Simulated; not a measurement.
**How many bands does the GW gap of AgCSO3F3 (R-3) need?**

How do accuracy and time trade against each other in G0W0 on AgCSO3F3 (R-3)?

Calculated with an electronic-structure code; G0W0 on PBE, plane waves, PAW; PAW set soft_1.

In doubt: one-shot GW on d or f shells is unsure, so the values of those runs are not to be relied on.

### 1. Starting point

The structure is trigonal, space group R-3 (No. 148). The conventional cell has a = 5.312 Å, b = 5.312 Å, c = 32.660 Å, α = 90.00°, β = 90.00°, γ = 120.00°. Nearest to Ag lie 6 O at 2.50 to 2.53 Å. Nearest to C lie 3 F at 1.34 Å and 1 S at 1.87 Å. Nearest to S lie 3 O at 1.48 Å and 1 C at 1.87 Å. Nearest to O lie 1 S at 1.48 Å and 2 Ag at 2.50 to 2.53 Å. Nearest to F lie 1 C at 1.34 Å. Farther neighbours and most contacts between anions are not listed.

Geometry: measured cell, ions relaxed with PBE. The runs that relaxed it are not among those shown.

### 2. 164 empty bands, screening to 42 eV

Now the one-shot GW correction: screening in the RPA, then the self-energy of the levels asked for. This step takes PAW set soft_1 files.

input.yaml

```yaml
crystal:
  lattice:
    - [2.656, 1.533442315, 10.8866666667]
    - [-2.656, 1.533442315, 10.8866666667]
    - [0.0, -3.0668846299, 10.8866666667]
  atoms:
    - { symbol: Ag, position: [0.664832546, 0.664832546, 0.664832546] }
    - { symbol: Ag, position: [0.335167454, 0.335167454, 0.335167454] }
    - { symbol: C, position: [0.116461507, 0.116461507, 0.116461507] }
    - { symbol: C, position: [0.883538493, 0.883538493, 0.883538493] }
    - { symbol: S, position: [0.0590977777, 0.0590977777, 0.0590977777] }
    - { symbol: S, position: [0.9409022223, 0.9409022223, 0.9409022223] }
    - { symbol: O, position: [0.7831085878, 0.0394715722, 0.3215094394] }
    - { symbol: O, position: [0.3215094394, 0.7831085878, 0.0394715722] }
    - { symbol: O, position: [0.0394715722, 0.3215094394, 0.7831085878] }
    - { symbol: O, position: [0.2168914122, 0.9605284278, 0.6784905606] }
    - { symbol: O, position: [0.6784905606, 0.2168914122, 0.9605284278] }
    - { symbol: O, position: [0.9605284278, 0.6784905606, 0.2168914122] }
    - { symbol: F, position: [0.348794923, 0.1646414406, 0.8767344618] }
    - { symbol: F, position: [0.8767344618, 0.348794923, 0.1646414406] }
    - { symbol: F, position: [0.1646414406, 0.8767344618, 0.348794923] }
    - { symbol: F, position: [0.651205077, 0.8353585594, 0.1232655382] }
    - { symbol: F, position: [0.1232655382, 0.651205077, 0.8353585594] }
    - { symbol: F, position: [0.8353585594, 0.1232655382, 0.651205077] }
kpoints:
  mp_grid: { grid: [4, 4, 4] }
hamiltonian:
  xc: pbe
  pseudopotentials: { kind: paw, paw: { folder: soft_1 } }
scf:
  occupations: { method: fixed }
gw:
  n_empty_bands: 164
  ecut_chi: 42
  qp_bands: [v4, c4]
  qp_kpoints: band_edges
  screening: { model: contour_deformation }
```

On the command line:

```sh
$ dft run input.yaml --threads 2 --pin off --max-ram 92160MiB --backend cuda --events-out ev --progress --plain --runs-dir out --devices 1 --max-vram 13GiB
```

Numbers of over 12 decimals in the logs are rounded to 6 here.

Output:

```text
GPUs: using 1 of 1 available (devices: 1).
Engine: dft, x86_64-unknown-linux-gnu
Pseudopotentials: kind: paw
Pseudopotential: Ag, paw, valence charge 19, recommended cutoff 420 eV (normal), soft_1/Ag.paw
Pseudopotential: C, paw, valence charge 4, recommended cutoff 420 eV (normal), soft_1/C.paw
Pseudopotential: S, paw, valence charge 6, recommended cutoff 420 eV (normal), soft_1/S.paw
Pseudopotential: O, paw, valence charge 6, recommended cutoff 420 eV (normal), soft_1/O.paw
Pseudopotential: F, paw, valence charge 7, recommended cutoff 420 eV (normal), soft_1/F.paw
Functional definition: PBE
  parameter kappa = 0.804
  parameter beta = 0.066725
  exchange = pbe_x(kappa = kappa, mu = beta*pi^2/3)
  correlation = pbe_c(beta = beta)
device memory: the entry about to start is reckoned to put 4.1 GiB on a device that reports 36.6 GiB free (of which the cap on the GPU budget leaves the run 13.0 GiB)
GPU FFT provider: cuFFT
GPU libraries: cuBLAS 13.8.2, cuFFT 12.4.0, cuSOLVER 12.3.4
Crystal: 18 atoms, lattice volume = 266.037 Å³
Basis set: ecut = 420 eV, 5167 PW (Γ)
Bands: 86, of which v1, the nominal top of the filled ones, is band 68 counted from 1 (67 counted from 0)
Symmetry: 6 space group operations
Space group: R-3 (ITA 148), of the structure as read, at distance tolerance 6.4e-5 Å
k-points: 14 of 64
Non-local potential: Ag, projectors of the file, l = 0: 3, l = 1: 2, l = 2: 2, l = 3: 1
Non-local potential: C, projectors of the file, l = 0: 2, l = 1: 2, l = 2: 1
Non-local potential: S, projectors of the file, l = 0: 2, l = 1: 2, l = 2: 1
Non-local potential: O, projectors of the file, l = 0: 2, l = 1: 2, l = 2: 1
Non-local potential: F, projectors of the file, l = 0: 2, l = 1: 2, l = 2: 1
PAW form: soft (Blöchl's): semilocal exchange-correlation on the pseudo side does not see the compensation charge
PAW one-centre angular grid: Ag, 590 points (default); XC on 64 Gauss nodes
PAW one-centre angular grid: C, 110 points (default); XC on 64 Gauss nodes
PAW one-centre angular grid: S, 110 points (default); XC on 64 Gauss nodes
PAW one-centre angular grid: O, 110 points (default); XC on 64 Gauss nodes
PAW one-centre angular grid: F, 110 points (default); XC on 64 Gauss nodes
Initial density: superposition of atomic densities (chi_scale 0.1, normalization cell, long waves of neutral atoms (reshape's long-wave potential 7.60 eV rms, cloud 2.11 Å wide))
Initial wavefunctions: pseudopotential atomic-orbital guess
GPU buffer pool allocated for 512000 grid points (all kernels)
GPU transforms: local potential and band sums: pruned to the plane-wave sphere, on 75×75×75
Functional: x = pbe(κ = 0.804, μ = 0.219515), c = pbe(β = 0.066725)
SCF iter   1: F=—  HF=-25749.829302 eV  |F-HF|=—  |Δ(HF+E_count)|=         —  Δρ=1.40e-1  dr2=6.44e1  ethr=3.10e-3  ⟨swp⟩=4.9  Hψ=4717  notcnv=0  defer=224
preconditioner: auto → Resta (q_TF=auto, 2.440 Å⁻¹)  ε∞=3.5  [insulator: Δε(μ)=0.012 eV  Ē_g=15.795 eV  n_scr=68 (ndim 8)  ℏωp=24.9 eV  f_vac=0.268  ε∞_Penn≈3.5  vacuum switching on, ρ_ref=1.8e-2 e/Å³]
SCF iter   2: F=—  HF=-25732.763313 eV  |F-HF|=—  |Δ(HF+E_count)|=    1.71e1  Δρ=4.77e-2  dr2=3.24e0  ethr=3.10e-3  ⟨swp⟩=3.8  Hψ=2794  notcnv=0  defer=221
SCF iter   3: F=—  HF=-25732.386346 eV  |F-HF|=—  |Δ(HF+E_count)|=   3.77e-1  Δρ=2.19e-2  dr2=7.36e-1  ethr=2.38e-3  ⟨swp⟩=2.9  Hψ=2216  notcnv=0  defer=221
SCF iter   4: F=—  HF=-25732.354504 eV  |F-HF|=—  |Δ(HF+E_count)|=   3.18e-2  Δρ=6.74e-3  dr2=8.60e-2  ethr=5.41e-4  ⟨swp⟩=2.4  Hψ=2375  notcnv=0  defer=216
SCF iter   5: F=—  HF=-25732.352285 eV  |F-HF|=—  |Δ(HF+E_count)|=   2.22e-3  Δρ=1.65e-3  dr2=5.69e-3  ethr=6.32e-5  ⟨swp⟩=2.9  Hψ=1931  notcnv=0  defer=224
SCF iter   6: F=—  HF=-25732.354991 eV  |F-HF|=—  |Δ(HF+E_count)|=   2.71e-3  Δρ=4.32e-4  dr2=4.91e-4  ethr=4.18e-6  ⟨swp⟩=2.1  Hψ=2055  notcnv=0  defer=224
SCF iter   7: F=—  HF=-25732.355131 eV  |F-HF|=—  |Δ(HF+E_count)|=   1.41e-4  Δρ=1.19e-4  dr2=3.17e-5  ethr=3.61e-7  ⟨swp⟩=2.0  Hψ=1804  notcnv=0  defer=223
SCF iter   8: F=—  HF=-25732.355152 eV  |F-HF|=—  |Δ(HF+E_count)|=   2.14e-5  Δρ=1.07e-4  dr2=2.21e-5  ethr=2.33e-8  ⟨swp⟩=2.7  Hψ=2164  notcnv=0  defer=209
SCF iter   9: F=—  HF=-25732.355147 eV  |F-HF|=—  |Δ(HF+E_count)|=   5.22e-6  Δρ=1.40e-5  dr2=4.86e-7  ethr=1.62e-8  ⟨swp⟩=2.0  Hψ=1788  notcnv=0  defer=210
SCF iter  10: F=-25732.355148 eV  HF=-25732.355148 eV  |F-HF|=1.03e-8  |Δ(HF+E_count)|=   4.30e-7  Δρ=3.55e-6  dr2=3.04e-8  ethr=7.35e-11  ⟨swp⟩=15.0  Hψ=6264  notcnv=0
SCF 1 converged in 10 iterations: F = -25732.355148 eV  dr2 = 3.04e-8
  greatest PAW one-centre occupation: 1.001 electrons in one spin orbital (limit 2), on the Ag atom at site 1 (counted from 0), in its partial waves of l = 0
device memory: the entry about to start is reckoned to put 4.7 GiB (of the 4.8 GiB reckoned in all, the device holds 0.1 GiB already) on a device that reports 35.6 GiB free (of which the cap on the GPU budget leaves the run 12.9 GiB)
NSCF: frozen V_eff on 14 k-points
the band table was solved once the SCF had ended and its energy, with any forces and stress, was formed, with the checks that follow a solve (4810 applications of the Hamiltonian). They found nothing against the state; the energy, forces and stress were not computed again (output.eigenvalues in the input reference)
device memory: the entry about to start is reckoned to put 3.4 GiB on a device that reports 35.7 GiB free (of which the cap on the GPU budget leaves the run 13.0 GiB)
NSCF: frozen V_eff on 14 k-points
G₀W₀ screening: q 1/14
[... further progress lines ...]
device memory: the entry about to start is reckoned to put 1.5 GiB on a device that reports 47.4 GiB free (of which the cap on the GPU budget leaves the run 13.0 GiB)
NSCF: frozen V_eff on 1 k-points
device memory: the entry about to start is reckoned to put 1.5 GiB on a device that reports 47.4 GiB free (of which the cap on the GPU budget leaves the run 13.0 GiB)
NSCF: frozen V_eff on 1 k-points
device memory: the entry about to start is reckoned to put 1.5 GiB on a device that reports 47.4 GiB free (of which the cap on the GPU budget leaves the run 13.0 GiB)
NSCF: frozen V_eff on 1 k-points
SCF converged after 10 iterations
Free energy (F): -25732.355148 eV
Harris-Foulkes:  -25732.355148 eV  (|F-HF|=1.03e-8)
Internal energy: -25732.355148 eV  (E = F + TS)
E sigma→0 (E₀):  -25732.355148 eV
Fermi energy:    2.772704 eV
--- Per-component energies (eV) ---
  E_band       = -1602.515795
  E_kinetic    = 3536.212764
  E_local      = -17372.076923  (includes V_loc(G=0)·N_el)
  E_nonlocal   = 1015.314796
  E_hartree    = 7385.630126
  E_xc         = -1472.107482
  E_vxc        = -1812.295190  (∫ρ·V_xc dr)
  E_paw        = -11539.429506  (= ΣΔE_a)
  E_vpaw       = -1740.940174  (= ΣTr[D̂ρ^β])
  E_aug_tail   = 0.009549  (compensation charges beyond the density's cutoff)
  E_ewald      = -7285.908471
  E_smearing   = -0.000000  (= −TS)
  E_closure    = 0.000000  (closes the sum)
  Σ components = -25732.355148   (vs F -25732.355148, Δ=0.00e0)
--- Band table (eV; the first three rows and the last of 14) ---
  k-point 0: bands = [... 64 lower, 2.1701, 2.1701, 2.2299, 2.2299, 5.5645, 8.5254, 8.6049, 9.1728, ... 14 higher]
  k-point 1: bands = [... 64 lower, 2.2123, 2.2856, 2.3302, 2.4170, 6.0665, 8.1323, 8.9147, 9.1860, ... 14 higher]
  k-point 2: bands = [... 64 lower, 2.2692, 2.3047, 2.4034, 2.7492, 6.9586, 7.0778, 9.2625, 9.2884, ... 14 higher]
  k-point 13: bands = [... 64 lower, 2.1711, 2.1711, 2.2301, 2.2301, 5.5870, 8.5071, 8.9569, 9.0181, ... 14 higher]
--- G₀W₀: contour deformation, 6 samples at zero and on the imaginary axis and 3 off it, 64 q-points, 164 empty bands' worth ---
  eigenvalues of the whole cell's RPA ε∞ on this k-mesh (on a slab, of 1 + 4πα/V) = 2.2988, 2.4665, 2.4665; static W/v taken at q = 0 is 0.398469
  bands read: the sum over 232 bands ends inside a degenerate multiplet in 1 slot, whose members it reads at an even weight; the widest, k=13: bands 232 to 233 (counted from 1) at 1/2 each
  gw.qp_kpoints: band_edges: 14 of 14 stored k-points solved, in 1 pass; an edge of the gap read off the rows below is read off those points alone
    ik  band        ε_KS         Σx   Σc(E_QP)       V_xc       Z   E_QP_lin       E_QP  E_QP is
     0    65      2.1701   -34.4300     4.9984   -28.1460  0.7815     0.8537     0.8846  root
     0    66      2.1701   -34.4300     4.9984   -28.1460  0.7815     0.8537     0.8846  root
     0    67      2.2299   -34.8702     5.2161   -28.3371  0.7780     0.8775     0.9128  root
     0    68      2.2299   -34.8702     5.2161   -28.3371  0.7780     0.8775     0.9128  root
     0    69      5.5645   -10.6982    -3.2562   -15.4227  0.8363     7.0512     7.0328  root
     0    70      8.5254    -6.9753    -3.1364   -11.6693  0.8587    10.1073    10.0830  root
     0    71      8.6049    -8.7140    -3.5802   -14.0106  0.8353    10.3379    10.3213  root
     0    72      9.1728    -9.9638    -3.8096   -15.8413  0.8238    11.3073    11.2407  root
     1    65      2.2123   -33.8831     4.9852   -27.6310  0.7829     0.9164     0.9455  root
     1    66      2.2856   -33.2002     4.8779   -27.0785  0.7842     1.0134     1.0419  root
     1    67      2.3302   -33.9345     5.0488   -27.6219  0.7818     1.0363     1.0663  root
     1    68      2.4170   -32.8882     4.8701   -26.7939  0.7846     1.1663     1.1927  root
     1    69      6.0665   -10.8257    -3.3252   -15.6765  0.8329     7.6142     7.5919  root
     1    70      8.1323    -9.3946    -3.7632   -14.8945  0.8286     9.9155     9.8689  root
     1    71      8.9147    -8.4300    -3.2652   -13.4854  0.8453    10.7428    10.7050  root
     1    72      9.1860    -9.9643    -3.6480   -15.6134  0.8268    11.2479    11.1872  root
     2    65      2.2692   -33.9248     4.9502   -27.7131  0.7821     0.9775     1.0077  root
     2    66      2.3047   -32.7765     4.8398   -26.7199  0.7860     1.0622     1.0878  root
     2    67      2.4034   -32.4615     4.7057   -26.5752  0.7885     1.1993     1.2228  root
     2    68      2.7492   -32.3089     4.8413   -26.3099  0.7882     1.5704     1.5916  root
     2    69      6.9586    -9.4497    -3.6220   -14.6809  0.8349     8.5966     8.5678  root
     2    70      7.0778   -10.8134    -3.5136   -15.9062  0.8252     8.6875     8.6570  root
     2    71      9.2625   -10.4102    -3.7411   -16.2457  0.8223    11.4267    11.3568  root
     2    72      9.2884   -10.5918    -3.5206   -16.2677  0.8246    11.5084    11.4437  root
[...]
13    65      2.1711   -34.4344     4.9993   -28.1495  0.7815     0.8546     0.8855  root
    13    66      2.1711   -34.4344     4.9993   -28.1495  0.7815     0.8546     0.8855  root
    13    67      2.2301   -34.8703     5.2161   -28.3372  0.7780     0.8778     0.9130  root
    13    68      2.2301   -34.8703     5.2161   -28.3372  0.7780     0.8778     0.9130  root
    13    69      5.5870   -10.7985    -3.2243   -15.4809  0.8362     7.0631     7.0450  root
    13    70      8.5071    -6.9202    -3.3022   -11.6513  0.8530     9.9582     9.9360  root
    13    71      8.9569    -9.9822    -3.6349   -15.6997  0.8325    11.0783    11.0395  root
    13    72      9.0181    -9.3478    -3.4168   -14.7276  0.8360    11.0296    10.9812  root
```

Run time: 92 s. Hardware: 1 × NVIDIA H100 80GB HBM3 (shared by 6 runs) with 2 threads of AMD EPYC 7R13 (Zen 3), shared host; peak memory 1.6 GiB.

This step gave:

- bands summed: 232
- RPA ε∞ on this mesh (eigenvalues): 2.299, 2.466, 2.466
- plane waves in the screening matrix: 161
- q-points in the mesh: 64
- G0W0 gap on the mesh: 5.425 eV
- k of the valence top: 0, 0.25, -0.5
- k of the conduction bottom: 0, 0, 0
- starting gap on the mesh: 2.792 eV
- Z at the valence top: 0.7885
- Z at the conduction bottom: 0.8363
- least direct G0W0 gap on the computed points: 6.120 eV

The gap on the mesh goes from 2.79 eV to 5.42 eV, a correction of +2.63 eV. Between the two edge states, bare exchange in place of the xc potential would open the gap by 10.73 eV, and correlation takes back 8.10 eV.

### 3. 465 empty bands, screening to 84 eV

Bands and screening cutoff are moved together, since each hides the error of the other.

Edit input.yaml of step 2 so:

```diff
@@ -32,4 +32,4 @@
 gw:
-  n_empty_bands: 164
-  ecut_chi: 42
+  n_empty_bands: 465
+  ecut_chi: 84
   qp_bands: [v4, c4]
```

Output:

```text
GPUs: using 1 of 1 available (devices: 1).
[...]
GPU FFT provider: cuFFT
GPU libraries: cuBLAS 13.8.2, cuFFT 12.4.0, cuSOLVER 12.3.4
Crystal: 18 atoms, lattice volume = 266.037 Å³
Basis set: ecut = 420 eV, 5167 PW (Γ)
Bands: 86, of which v1, the nominal top of the filled ones, is band 68 counted from 1 (67 counted from 0)
Symmetry: 6 space group operations
[...]
k-points: 14 of 64
[...]
GPU buffer pool allocated for 512000 grid points (all kernels)
[...]
SCF iter   1: F=—  HF=-25749.829302 eV  |F-HF|=—  |Δ(HF+E_count)|=         —  Δρ=1.40e-1  dr2=6.44e1  ethr=3.10e-3  ⟨swp⟩=4.9  Hψ=4717  notcnv=0  defer=224
[...]
SCF iter  10: F=-25732.355148 eV  HF=-25732.355148 eV  |F-HF|=1.03e-8  |Δ(HF+E_count)|=   4.30e-7  Δρ=3.55e-6  dr2=3.04e-8  ethr=7.35e-11  ⟨swp⟩=15.0  Hψ=6264  notcnv=0
SCF 1 converged in 10 iterations: F = -25732.355148 eV  dr2 = 3.04e-8
[...]
NSCF: frozen V_eff on 14 k-points
[...]
G₀W₀ screening: q 1/14
[... further progress lines ...]
[...]
SCF converged after 10 iterations
Free energy (F): -25732.355148 eV
[...]
Internal energy: -25732.355148 eV  (E = F + TS)
E sigma→0 (E₀):  -25732.355148 eV
Fermi energy:    2.772704 eV
[...]
--- Band table (eV; the first three rows and the last of 14) ---
  k-point 0: bands = [... 64 lower, 2.1701, 2.1701, 2.2299, 2.2299, 5.5645, 8.5254, 8.6049, 9.1728, ... 14 higher]
  k-point 1: bands = [... 64 lower, 2.2123, 2.2856, 2.3302, 2.4170, 6.0665, 8.1323, 8.9147, 9.1860, ... 14 higher]
  k-point 2: bands = [... 64 lower, 2.2692, 2.3047, 2.4034, 2.7492, 6.9586, 7.0778, 9.2625, 9.2884, ... 14 higher]
  k-point 13: bands = [... 64 lower, 2.1711, 2.1711, 2.2301, 2.2301, 5.5870, 8.5071, 8.9569, 9.0181, ... 14 higher]
[...]
0    65      2.1701   -34.4300     4.9087   -28.1460  0.7740     0.7592     0.7949  root
     0    66      2.1701   -34.4300     4.9087   -28.1460  0.7740     0.7592     0.7949  root
     0    67      2.2299   -34.8702     5.1317   -28.3371  0.7704     0.7873     0.8284  root
     0    68      2.2299   -34.8702     5.1317   -28.3371  0.7704     0.7873     0.8284  root
     0    69      5.5645   -10.6982    -3.5344   -15.4227  0.8301     6.7658     6.7547  root
     0    70      8.5254    -6.9753    -3.3452   -11.6693  0.8547     9.8915     9.8742  root
     0    71      8.6049    -8.7140    -3.8558   -14.0106  0.8301    10.0663    10.0457  root
     0    72      9.1728    -9.9638    -4.1490   -15.8413  0.8179    10.9448    10.9012  root
[...]
13    69      5.5870   -10.7985    -3.4961   -15.4809  0.8298     6.7842     6.7732  root
    13    70      8.5071    -6.9202    -3.5109   -11.6513  0.8495     9.7454     9.7273  root
    13    71      8.9569    -9.9822    -3.9307   -15.6997  0.8261    10.7684    10.7437  root
    13    72      9.0181    -9.3478    -3.6819   -14.7276  0.8287    10.7502    10.7161  root
```

Run time: 4.3 min. Hardware: 1 × NVIDIA H100 80GB HBM3 (shared by 6 runs) with 2 threads; peak memory 2.7 GiB; 7.2 min of CPU time.

Numbers from this step:

- bands summed: 533
- RPA ε∞ on this mesh (eigenvalues): 2.299, 2.467, 2.467
- plane waves in the screening matrix: 443
- q-points in the mesh: 64
- G0W0 gap on the mesh: 5.208 eV
- k of the valence top: 0, 0.25, -0.5
- k of the conduction bottom: 0, 0, 0
- starting gap on the mesh: 2.792 eV
- Z at the valence top: 0.7791
- Z at the conduction bottom: 0.8301
- least direct G0W0 gap on the computed points: 5.926 eV

Against the run with 4×4×4 mesh, 164 empty bands, screening to 42 eV, PAW set soft_1 files, the gap moves by −0.22 eV.

[end of part 1 of 2]

[Paths, hosts, dates, memory and timing lines, banners, echoed tables and standing remarks are left out of the program output.]

[Logs are printed without paths, hosts, clocks, repeated set-up lines and the standing remarks that a program may print on its own settings, such as how far it seeks lower states.]

[Runs of the session that timed out or met a known fault of the program may be left out.]

[Cells called generated may have been cut or substituted from an entry of the Crystallography Open Database or the Materials Project.]

[Hosts, paths, dates, database ids (printed as entryN), source tags and the programs' standing remarks are cut or masked in the printed files.]
